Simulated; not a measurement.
# Be2C (Fm-3m): heat capacity C_V against temperature, fitted and tested on a withheld row

The database entry behind the starting cell differs from later determinations by our own check (0.1 to 0.3 % short, probably kX units), so it need not match the best structure at ambient conditions.

System: Be2C (Fm-3m), 2 Be and 1 C in the cell. Cell as run: a = 3.060, b = 3.060, c = 3.060 Å, angles 60.0, 60.0, 60.0°, 3 atoms. From the study “Be2C (Fm-3m): phonons and vibrational spectra”.

Method: DFT PBE, scalar-relativistic, plane waves, PAW; PAW set soft_1. Settings shared by all rows: cutoff 420 eV, 12×12×12 k-mesh, 4×4×4 q-mesh, fixed occupations, PAW set soft 1. The program's warnings: phonon interpolation lacks quadrupole term. Without the field, the optical modes at Γ span 635 to 696 cm⁻¹. With the macroscopic field of the longitudinal modes the top of the zone-centre spectrum lies at 928 cm⁻¹, against 696 cm⁻¹ without it. These are harmonic frequencies at zero temperature: anharmonic shifts, linewidths and thermal expansion are left out.

Harmonic thermodynamic functions per atom, from the density of states. Interpolated from a 4×4×4 q mesh.

Results; the value marked ? is withheld:

| temperature (K) | heat capacity C_V (J/mol-atom/K) |
| --- | --- |
| 0 | 0.00 |
| 50 | 0.07 |
| 100 | 1.02 |
| 200 | 6.94 |
| 300 | 12.91 |
| 400 | 16.82 |
| 500 | 19.22 |
| 600 | 20.75 |
| 700 | 21.75 |
| 800 | ? |
| 900 | 22.94 |
| 1000 | 23.30 |

**Question.** Fit the rows given and predict the heat capacity C_V at temperature = 800 K.

**Law.** At high temperature the harmonic heat capacity approaches 3R as C_V = 3R (1 − Θ²/20T²), a straight line in 1/T², with Θ the second-moment Debye temperature. Only rows above 0.85 × 3R are used. In symbols, C_V = c0 + c1 (10⁴/T²), with heat capacity C_V in J/mol-atom/K.

**Fit.** Least squares on 3 rows: the means are 0.0142513 for 10⁴/T² and 22.6633 for the value; the sums about the means are Sxx = 5.9609e-5 and Sxy = -0.00885691. So c1 = Sxy/Sxx = -148.584 and c0 = 22.6633 − c1 × 0.0142513 = 24.7809.

| temperature (K) | 10⁴/T² | computed | fit | computed − fit |
| --- | --- | --- | --- | --- |
| 700 | 0.020408 | 21.75 | 21.749 | 0.001 |
| 900 | 0.012346 | 22.94 | 22.946 | -0.006 |
| 1000 | 0.01 | 23.30 | 23.295 | 0.005 |

The intercept, 24.78, stands against 3R = 24.94 J/(mol K). From the slope, Θ = √(−20 × 10⁴ c1 / c0) = 1100 K. The 1/T⁴ term that the line leaves out flattens the slope, so this Θ is somewhat low.

**Prediction.** At temperature = 800 K, 10⁴/T² = 0.015625, so the law predicts 22.459 J/mol-atom/K. The computed value is 22.44 J/mol-atom/K, 0.019 below the prediction (0.1 % of it). The row lies between fitted rows, so this is an interpolation.

Cost of the run (DFPT phonons, PBE, Be2C, 3 atoms, k-mesh 12×12×12, cutoff 420 eV, q-mesh 4×4×4): 47 s of wall time on 4 threads of Arm Neoverse V2, shared host.

[Hosts, paths, dates, database ids (printed as entryN), source tags and the programs' standing remarks are cut or masked in the printed files.]
